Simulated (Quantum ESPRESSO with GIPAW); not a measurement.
# From 13C NMR to local structure in BaZnCO3F2

A crystal of composition BaZnCO3F2 (one database entry, not always the ambient form) has the 13C spectrum and parameters below, calculated by GIPAW (PBEsol; shifts against TMS, scatter of the reference line 0.8 ppm; spans on the shift scale).

Simulated spectrum, 13C MAS at 30 kHz, 23.5 T (251.6 MHz), lines broadened by 0.8 ppm; rigid lattice, with dipolar and J couplings left out: a single narrow line at 171.4 ppm.

| line | δ_iso (ppm) | relative area | span (ppm) | skew |
| --- | --- | --- | --- | --- |
| A | 171.4 | 1 | 72.6 | 1.00 |

**Question.** What do these values say of the surroundings and site symmetry of C?

A: skew ±1 point to an axis of order three or more.  The structure behind these values (space group P6_3/m; other structures could give like values):

| line | surroundings | neighbours | bonds (Å) | site symmetry |
| --- | --- | --- | --- | --- |
| A | CO3 | 3 | 1.291 | -6 |

Measured cost of this study's runs, whether or not they are used above (PBEsol, BaZnCO3F2, 16 atoms, k-mesh 4×4×2, cutoff 55 Ry), all on 4 MPI ranks of Arm Neoverse V1, shared host:

| program | run | wall time |
| --- | --- | --- |
| Quantum ESPRESSO's pw.x | SCF | 1.9 min |
| Quantum ESPRESSO's gipaw.x | NMR shieldings | 22 min |

Each time is that of one step. Some steps read the files of earlier runs, which need not all be listed here.

[Hosts, paths, dates, database ids (printed as entryN), source tags and the programs' standing remarks are cut or masked in the printed files.]

[This study's Quantum ESPRESSO runs used a patched development version (8.0dev).]
